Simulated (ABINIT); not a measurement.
## CaF2 (Fluorite): G0W0 in ABINIT against the plane-wave cutoff

Wanted: the cheapest plane-wave cutoff that holds the gap of CaF2 (Fluorite).

Main program and level: ABINIT 10.8.3; PBE and many-body steps on it, plane waves.

**1. Starting point**

It takes space group Fm-3m (No. 225, cubic). The conventional cell has a = 5.462 Å, b = 5.462 Å, c = 5.462 Å, α = 90.00°, β = 90.00°, γ = 90.00°. Nearest to Ca lie 8 F at 2.37 Å. F has 4 Ca at 2.37 Å nearest. Farther neighbours and most contacts between anions are not listed.

As a file:

```cif
data_structure
_symmetry_space_group_name_H-M 'P 1'
_symmetry_Int_Tables_number 1
_cell_length_a 3.8622
_cell_length_b 3.8622
_cell_length_c 3.8622
_cell_angle_alpha 60.000
_cell_angle_beta 60.000
_cell_angle_gamma 60.000
_cell_volume 40.74
loop_
_atom_site_label
_atom_site_type_symbol
_atom_site_fract_x
_atom_site_fract_y
_atom_site_fract_z
_atom_site_occupancy
Ca1 Ca 0.00000 0.00000 0.00000 1
F2 F 0.25000 0.25000 0.25000 1
F3 F 0.75000 0.75000 0.75000 1
```

The cell and positions come from the Crystallography Open Database and are kept as given unless a step says otherwise.

**2. Empty states on the mesh, 4×4×4 mesh, 281 bands**

This step: ABINIT 10.8.3; DFT, PBE, plane waves, norm-conserving pseudopotentials.

The sums over transitions need many empty states on a uniform mesh; this step solves for them.

File run.abi:

```
acell 3*1.0 Angstrom
rprim 
  0.000000000000 2.731000000000 2.731000000000
  2.731000000000 0.000000000000 2.731000000000
  2.731000000000 2.731000000000 -0.000000000000
ntypat 2
znucl 20 9
natom 3
typat 1 2 2
xred 
  0.000000000000 0.000000000000 0.000000000000
  0.250000000000 0.250000000000 0.250000000000
  0.750000000000 0.750000000000 0.750000000000
pp_dirpath "pseudos"
pseudos "Ca.upf, F.upf"
ecut 36
ngkpt 4 4 4
nshiftk 1
shiftk 0 0 0
kptopt 1
chksymbreak 0
irdden 1
istwfk *1
nband 281
prtvol 0
optdriver 6
gwr_task "HDIAGO"
paral_kgb 0
occopt 1
indata_prefix "in"
outdata_prefix "out"
tmpdata_prefix "tmp"
```

Launch:

```console
$ OMP_NUM_THREADS=1 mpirun -n 8 abinit run.abi > log
```

Numbers of over 12 decimals in the logs are rounded to 6 here.

The program printed:

```text
.Version 10.8.3 of ABINIT. v10.8.2 released Aug 2026.

 Symmetries : space group Fm -3 m (#225); Bravais cF (face-center cubic)
[... echo of the input left out ...]
== DATASET  1 ==================================================================
-   mpi_nproc: 8, omp_nthreads: 1 (-1 if OMP is not activated)

--- !DatasetInfo
iteration_state: {dtset: 1, }
dimensions: {natom: 3, nkpt: 8, mband: 281, nsppol: 1, nspinor: 1, nspden: 1, mpw: 2874, }
cutoff_energies: {ecut:  36.0, pawecutdg:  -1.0, }
[...]
Indirect band gap semiconductor
 Fundamental gap:     7.332 (eV)
   VBM:     1.210 (eV) at k: [ 5.0000E-01,  5.0000E-01,  0.0000E+00]
   CBM:     8.542 (eV) at k: [ 0.0000E+00,  0.0000E+00,  0.0000E+00]
 Direct gap:         7.585 (eV) at k: [ 0.0000E+00,  0.0000E+00,  0.0000E+00]

== END DATASET(S) ==============================================================
================================================================================

 -outvars: echo values of variables after computation  --------
           etotal      0.0000000000E+00
            nband         281
             nkpt           8
          spgroup         225
 [... the other variables as echoed above ...]

 Calculation completed.
```

Elapsed: 18 s, on 8 MPI ranks of Arm Neoverse V2, shared host; peak memory 4 GiB.

Numbers from this step:

| Item | Value |
| --- | --- |
| gap | 7.332 eV |
| k of the valence top | 0.5, 0.5, 0 |
| k of the conduction bottom | 0, 0, 0 |
| least direct gap | 7.585 eV |
| k points computed | 8 |
| lowest point of the top converged band, above the valence top | 191.1024 eV |

On this mesh the gap is 7.332 eV.

The density comes from a self-consistent run that is not shown.

**3. Empty states on the mesh, 4×4×4 mesh, 86 bands**

Edit run.abi of step 2 so:

```diff
@@ -15,3 +15,3 @@
 pseudos "Ca.upf, F.upf"
-ecut 36
+ecut 22
 ngkpt 4 4 4
@@ -23,3 +23,3 @@
 istwfk *1
-nband 281
+nband 86
 prtvol 0
```

The program printed:

```text
[banner, memory and clock lines left out]
.Version 10.8.3 of ABINIT. v10.8.2 released Aug 2026.

 Symmetries : space group Fm -3 m (#225); Bravais cF (face-center cubic)
[... echo of the input left out ...]
== DATASET  1 ==================================================================
-   mpi_nproc: 8, omp_nthreads: 1 (-1 if OMP is not activated)

--- !DatasetInfo
iteration_state: {dtset: 1, }
dimensions: {natom: 3, nkpt: 8, mband: 86, nsppol: 1, nspinor: 1, nspden: 1, mpw: 1363, }
cutoff_energies: {ecut:  22.0, pawecutdg:  -1.0, }
[...]
Integrated=    2.4000E+01

 === KS gaps after direct diagonalization ===
 Indirect band gap semiconductor
 Fundamental gap:     7.303 (eV)
   VBM:     1.143 (eV) at k: [ 5.0000E-01,  5.0000E-01,  0.0000E+00]
   CBM:     8.446 (eV) at k: [ 0.0000E+00,  0.0000E+00,  0.0000E+00]
 Direct gap:         7.534 (eV) at k: [ 0.0000E+00,  0.0000E+00,  0.0000E+00]

== END DATASET(S) ==============================================================

 -outvars: echo values of variables after computation  --------
           etotal      0.0000000000E+00
            nband          86
             nkpt           8
          spgroup         225
 [... the other variables as echoed above ...]

 Calculation completed.
```

Wall time 4.4 s (8 MPI ranks); peak memory 1.2 GiB; 35 s of CPU time.

Numbers from this step:

| Property | Result |
| --- | --- |
| gap | 7.303 eV |
| k of the valence top | 0.5, 0.5, 0 |
| k of the conduction bottom | 0, 0, 0 |
| least direct gap | 7.534 eV |
| k points computed | 8 |
| lowest point of the top converged band, above the valence top | 74.0152 eV |

On this mesh the gap is 7.303 eV.

**4. Empty states on the mesh, 4×4×4 mesh, 86 bands**

Edit run.abi of step 3 so:

```diff
@@ -15,3 +15,3 @@
 pseudos "Ca.upf, F.upf"
-ecut 22
+ecut 29
 ngkpt 4 4 4
```

The program printed:

```text
[banner, memory and clock lines left out]
.Version 10.8.3 of ABINIT. v10.8.2 released Aug 2026.

 Symmetries : space group Fm -3 m (#225); Bravais cF (face-center cubic)
[... echo of the input left out ...]
== DATASET  1 ==================================================================
-   mpi_nproc: 8, omp_nthreads: 1 (-1 if OMP is not activated)

--- !DatasetInfo
iteration_state: {dtset: 1, }
dimensions: {natom: 3, nkpt: 8, mband: 86, nsppol: 1, nspinor: 1, nspden: 1, mpw: 2085, }
cutoff_energies: {ecut:  29.0, pawecutdg:  -1.0, }
[...]
Integrated=    2.4000E+01

 === KS gaps after direct diagonalization ===
 Indirect band gap semiconductor
 Fundamental gap:     7.330 (eV)
   VBM:     1.199 (eV) at k: [ 5.0000E-01,  5.0000E-01,  0.0000E+00]
   CBM:     8.529 (eV) at k: [ 0.0000E+00,  0.0000E+00,  0.0000E+00]
 Direct gap:         7.581 (eV) at k: [ 0.0000E+00,  0.0000E+00,  0.0000E+00]

== END DATASET(S) ==============================================================

 -outvars: echo values of variables after computation  --------
           etotal      0.0000000000E+00
            nband          86
             nkpt           8
          spgroup         225
 [... the other variables as echoed above ...]

 Calculation completed.
```

Wall time 7.8 s (8 MPI ranks); peak memory 2.3 GiB; 62 s of CPU time.

Numbers from this step:

```yaml
gap: 7.330 eV
k_of_the_valence_top: 0.5, 0.5, 0
k_of_the_conduction_bottom: 0, 0, 0
least_direct_gap: 7.581 eV
k_points_computed: 8
lowest_point_of_the_top_converged_band_above_the_valence_top: 73.7703 eV
```

On this mesh the gap is 7.330 eV.

**5. Empty states on the mesh, 4×4×4 mesh, 84 bands**

Edit run.abi of step 4 so:

```diff
@@ -15,3 +15,3 @@
 pseudos "Ca.upf, F.upf"
-ecut 29
+ecut 45
 ngkpt 4 4 4
@@ -21,10 +21,10 @@
 chksymbreak 0
+iscf -2
 irdden 1
 istwfk *1
-nband 86
+nband 84
+nbdbuf 6
+tolwfr 1e-09
+nstep 60
 prtvol 0
-optdriver 6
-gwr_task "HDIAGO"
-paral_kgb 0
-occopt 1
 indata_prefix "in"
```

The program printed:

```text
.Version 10.8.3 of ABINIT. v10.8.2 released Aug 2026.

 Symmetries : space group Fm -3 m (#225); Bravais cF (face-center cubic)
[... echo of the input left out ...]
== DATASET  1 ==================================================================
-   mpi_nproc: 8, omp_nthreads: 1 (-1 if OMP is not activated)

--- !DatasetInfo
iteration_state: {dtset: 1, }
dimensions: {natom: 3, nkpt: 8, mband: 84, nsppol: 1, nspinor: 1, nspden: 1, mpw: 3996, }
cutoff_energies: {ecut:  45.0, pawecutdg:  -1.0, }
[...]
2.29408    2.31118    2.31118    2.60368    2.60368    2.60368    2.62399    2.62399
   2.62399    2.73154    2.73154    2.75418    2.87144    2.87144    2.87144    2.93299
   3.01165    3.01165    3.01165    3.17537
 prteigrs : prtvol=0 or 1, do not print more k-points.

== END DATASET(S) ==============================================================
================================================================================

 -outvars: echo values of variables after computation  --------
            nband          84
             nkpt           8
          spgroup         225
 [... the other variables as echoed above ...]

 Calculation completed.
```

It took 9.6 s on 8 MPI ranks; peak memory 0.57 GiB; 76 s of CPU time.

This step gave:

- gap: 7.331 eV
- k of the valence top: 0.5, 0.5, 0
- k of the conduction bottom: 0, 0, 0
- least direct gap: 7.585 eV
- k points computed: 8
- lowest point of the top converged band, above the valence top: 73.7173 eV

On this mesh the gap is 7.331 eV.

**6. Screening, 4×4×4 mesh, 78 bands, screening to 163.3 eV**

The RPA dielectric matrix is built and inverted for each q.

This step: RPA screening on PBE, plane waves, norm-conserving pseudopotentials.

Edit run.abi of step 5 so:

```diff
@@ -15,3 +15,3 @@
 pseudos "Ca.upf, F.upf"
-ecut 45
+ecut 22
 ngkpt 4 4 4
@@ -21,10 +21,11 @@
 chksymbreak 0
-iscf -2
-irdden 1
 istwfk *1
-nband 84
-nbdbuf 6
-tolwfr 1e-09
-nstep 60
-prtvol 0
+occopt 1
+irdwfk 1
+optdriver 3
+nband 78
+ecuteps 6
+inclvkb 2
+awtr 1
+symchi 1
 indata_prefix "in"
```

The program printed:

```text
.Version 10.8.3 of ABINIT. v10.8.2 released Aug 2026.

 Symmetries : space group Fm -3 m (#225); Bravais cF (face-center cubic)
[... echo of the input left out ...]
== DATASET  1 ==================================================================
-   mpi_nproc: 8, omp_nthreads: 1 (-1 if OMP is not activated)

--- !DatasetInfo
iteration_state: {dtset: 1, }
dimensions: {natom: 3, nkpt: 8, mband: 78, nsppol: 1, nspinor: 1, nspden: 1, mpw: 1363, }
cutoff_energies: {ecut:  22.0, pawecutdg:  -1.0, }
electrons: {nelect:   2.40000000E+01, charge:   0.00000000E+00, occopt:   1.00000000E+00, tsmear:   1.00000000E-02, }

 SCREENING: Calculation of the susceptibility and dielectric matrices

 Based on a program developped by R.W. Godby, V. Olevano, G. Onida, and L. Reining.
 Incorporated in ABINIT by V. Olevano, G.-M. Rignanese, and M. Torrent.
.Using double precision arithmetic ; gwpc =  8

[... cell and pseudopotentials left out ...]
--------------------------------------------------------------------------------

 ==== K-mesh for the wavefunctions ====
 Number of points in the irreducible wedge :     8
[... list of points left out ...]
 Together with 48 symmetry operations and time-reversal symmetry
 yields    64 points in the full Brillouin Zone.

 ==== Q-mesh for the screening function ====
 Number of points in the irreducible wedge :     8
[... list of points left out ...]
 Together with 48 symmetry operations and time-reversal symmetry
 yields    64 points in the full Brillouin Zone.

 setmesh: FFT mesh size selected  =    24x   24x   24
          total number of points  =        13824

 vcoul_init : cutoff-mode = AUXILIARY_FUNCTION
 q-points for optical limit:   1
     1)      0.000010    0.000020    0.000030

- screening: taking advantage of time-reversal symmetry
- Maximum band index for partially occupied states nbvw = 12
- Remaining bands to be divided among processors   nbcw = 66
- Number of bands treated by each node ~8

 Number of electrons calculated from density =   24.0000; Expected =   24.0000
 average of density, n =  0.087301
 r_s =    1.3984
 omega_plasma =   28.5013 [eV]

 calculating chi0 at frequencies [eV] :
  1    0.000000E+00    0.000000E+00
  2    0.000000E+00    2.850135E+01

--------------------------------------------------------------------------------
  q-point number  1        q = ( 0.000000, 0.000000, 0.000000) [r.l.u.]
--------------------------------------------------------------------------------
[... chi0 elements left out ...]
 For q-point:  0.000010 0.000020 0.000030
  dielectric constant =   2.1871
  dielectric constant without local fields =   2.3688

  Average fulfillment of the sum rule on Im[epsilon] for q-point    1 :     54.51  [%]
[... wings left out ...]
  q-point number  2        q = ( 0.250000, 0.000000, 0.000000) [r.l.u.]
--------------------------------------------------------------------------------
[... chi0 elements left out ...]
  Average fulfillment of the sum rule on Im[epsilon] for q-point    2 :     66.84  [%]

 [... 6 further q-points ...]
```

Run time: 6.5 s. Hardware: 8 MPI ranks; peak memory 0.85 GiB.

This step gave:

| Property | Result |
| --- | --- |
| ε∞ with local fields, on this mesh, along the program's q direction | 2.187 |
| the same without local fields | 2.369 |
| plasma frequency | 28.50 eV |
| plane waves in the screening matrix | 181 |

Local fields lower ε∞ by 8 %. On a Γ-centred mesh this coarse the value itself is usually too large, while a short band sum pulls it down.

**7. 22 Ha**

This step: G0W0 on PBE, plane waves, norm-conserving pseudopotentials.

Edit run.abi of step 6 so:

```diff
@@ -24,8 +24,17 @@
 irdwfk 1
-optdriver 3
+optdriver 4
 nband 78
+gwcalctyp 0
+ecutsigx 22
+symsigma 1
+nkptgw 2
+kptgw 
+  0.5000000000 0.5000000000 0.0000000000
+  0.0000000000 0.0000000000 0.0000000000
+bdgw 
+  10 14
+  10 15
 ecuteps 6
-inclvkb 2
-awtr 1
-symchi 1
+irdscr 1
+ppmodel 1
 indata_prefix "in"
```

The program printed:

```text
.Version 10.8.3 of ABINIT. v10.8.2 released Aug 2026.

 Symmetries : space group Fm -3 m (#225); Bravais cF (face-center cubic)
[... echo of the input left out ...]
== DATASET  1 ==================================================================
-   mpi_nproc: 8, omp_nthreads: 1 (-1 if OMP is not activated)

--- !DatasetInfo
iteration_state: {dtset: 1, }
dimensions: {natom: 3, nkpt: 8, mband: 78, nsppol: 1, nspinor: 1, nspden: 1, mpw: 1363, }
cutoff_energies: {ecut:  22.0, pawecutdg:  -1.0, }
electrons: {nelect:   2.40000000E+01, charge:   0.00000000E+00, occopt:   1.00000000E+00, tsmear:   1.00000000E-02, }

 SIGMA: Calculation of the GW corrections

 Based on a program developped by R.W. Godby, V. Olevano, G. Onida, and L. Reining.
 Incorporated in ABINIT by V. Olevano, G.-M. Rignanese, and M. Torrent.
.Using double precision arithmetic ; gwpc =  8

[... cell and pseudopotentials left out ...]
--------------------------------------------------------------------------------

 ==== K-mesh for the wavefunctions ====
 Number of points in the irreducible wedge :     8
[... list of points left out ...]
 Together with 48 symmetry operations and time-reversal symmetry
 yields    64 points in the full Brillouin Zone.

 ==== Q-mesh for screening function ====
 Number of points in the irreducible wedge :     8
[... list of points left out ...]
 Together with 48 symmetry operations and time-reversal symmetry
 yields    64 points in the full Brillouin Zone.

 vcoul_init : cutoff-mode = AUXILIARY_FUNCTION
 q-points for optical limit:   1
     1)      0.000010    0.000020    0.000030
 setmesh: FFT mesh size selected  =    32x   32x   32
          total number of points  =        32768

 Number of electrons calculated from density =   24.0000; Expected =   24.0000
 average of density, n =  0.087301
 r_s =    1.3984
 omega_plasma =   28.5013 [eV]

 === KS Band Gaps ===
  >>>> For spin  1
   Minimum direct gap =   7.5339 [eV], located at k-point      :   0.0000  0.0000  0.0000
   Fundamental gap    =   7.3029 [eV], Top of valence bands at :   0.5000  0.5000  0.0000
                                       Bottom of conduction at :   0.0000  0.0000  0.0000
 SIGMA fundamental parameters:
 PLASMON POLE MODEL  1
 number of plane-waves for SigmaX                 1363
 number of plane-waves for SigmaC and W            181
 number of plane-waves for wavefunctions          1363
 number of bands                                    78
 number of independent spin polarizations            1
 number of spinorial components                      1
 number of k-points in IBZ                           8
 number of q-points in IBZ                           8
 number of symmetry operations                      48
 number of k-points in BZ                           64
 number of q-points in BZ                           64
 number of frequencies for dSigma/dE                 9
 frequency step for dSigma/dE [eV]                0.25
 number of omega for Sigma on real axis              0
 max omega for Sigma on real axis  [eV]           0.00
 zcut for avoiding poles [eV]                     0.10

 EPSILON^-1 parameters (SCR file):
 dimension of the eps^-1 matrix on file            181
 dimension of the eps^-1 matrix used               181
 number of plane-waves for wavefunctions          1363
 number of bands                                    78
 number of q-points in IBZ                           8
 number of frequencies                               2
 number of real frequencies                          1
 number of imag frequencies                          1

 matrix elements of self-energy operator (all in [eV])

 Perturbative Calculation

--- !SelfEnergy_ee
iteration_state: {dtset: 1, }
kpoint     : [   0.500,    0.500,    0.000, ]
spin       : 1
KS_gap     :    8.275
QP_gap     :   12.596
Delta_QP_KS:    4.321
data: !SigmaeeData |
     Band     E0 <VxcDFT>   SigX SigC(E0)      Z dSigC/dE  Sig(E)    E-E0       E
       10   0.801 -22.433 -29.774   5.044   0.820  -0.220 -24.317  -1.884  -1.082
       11   0.802 -22.434 -29.774   5.044   0.820  -0.220 -24.317  -1.883  -1.082
       12   1.143 -23.038 -30.393   5.134   0.819  -0.221 -24.858  -1.820  -0.677
       13   9.418 -13.223  -7.289  -3.089   0.879  -0.138 -10.722   2.501  11.919
       14  10.776 -15.771  -8.304  -3.592   0.875  -0.143 -12.380   3.391  14.168

--- !SelfEnergy_ee
iteration_state: {dtset: 1, }
kpoint     : [   0.000,    0.000,    0.000, ]
spin       : 1
KS_gap     :    7.534
QP_gap     :   10.460
Delta_QP_KS:    2.926
data: !SigmaeeData |
     Band     E0 <VxcDFT>   SigX SigC(E0)      Z dSigC/dE  Sig(E)    E-E0       E
       10   0.912 -22.593 -29.980   5.068   0.820  -0.219 -24.495  -1.902  -0.990
       11   0.912 -22.593 -29.980   5.068   0.820  -0.219 -24.495  -1.902  -0.990
       12   0.912 -22.593 -29.980   5.068   0.820  -0.219 -24.495  -1.902  -0.990
       13   8.446  -9.237  -5.024  -3.065   0.892  -0.121  -8.212   1.024   9.470
       14  10.467 -14.684  -7.209  -3.661   0.877  -0.140 -11.339   3.344  13.811
       15  10.467 -14.684  -7.209  -3.661   0.877  -0.140 -11.339   3.344  13.811

== END DATASET(S) ==============================================================
================================================================================

 -outvars: echo values of variables after computation  --------
           etotal      0.0000000000E+00
            nband          78
             nkpt           8
          spgroup         225
 [... the other variables as echoed above ...]

 Calculation completed.
```

Elapsed: 3.3 s, on 8 MPI ranks; peak memory 0.84 GiB; 26 s of CPU time.

This step gave:

```
G0W0 gap on the points computed              : 10.15 eV
starting gap on the mesh                     : 7.303 eV
k of the valence top                         : 0.5, 0.5, 0
k of the conduction bottom                   : 0, 0, 0
Z at the valence top                         : 0.819
Z at the conduction bottom                   : 0.892
least direct G0W0 gap on the computed points : 10.46 eV
```

(Continued in part 2 of 2.)

[Paths, hosts, dates, memory and timing lines, banners, echoed tables and standing remarks are left out of the program output.]

[Logs are printed without paths, hosts, clocks, repeated set-up lines and the standing remarks that a program may print on its own settings, such as how far it seeks lower states.]

[Runs of the session that timed out or met a known fault of the program may be left out.]

[Hosts, paths, dates, database ids (printed as entryN), source tags and the programs' standing remarks are cut or masked in the printed files.]

[G0W0 gaps are taken among the corrected bands and points alone; a level outside them can change the order at an edge.]

[Where the unnamed code stands beside ABINIT at settings called matched, ABINIT's density can come from a denser mesh and the files from another edition; pairs whose starting gaps differed by over 0.03 eV were left out, so agreement reads better than it is.]
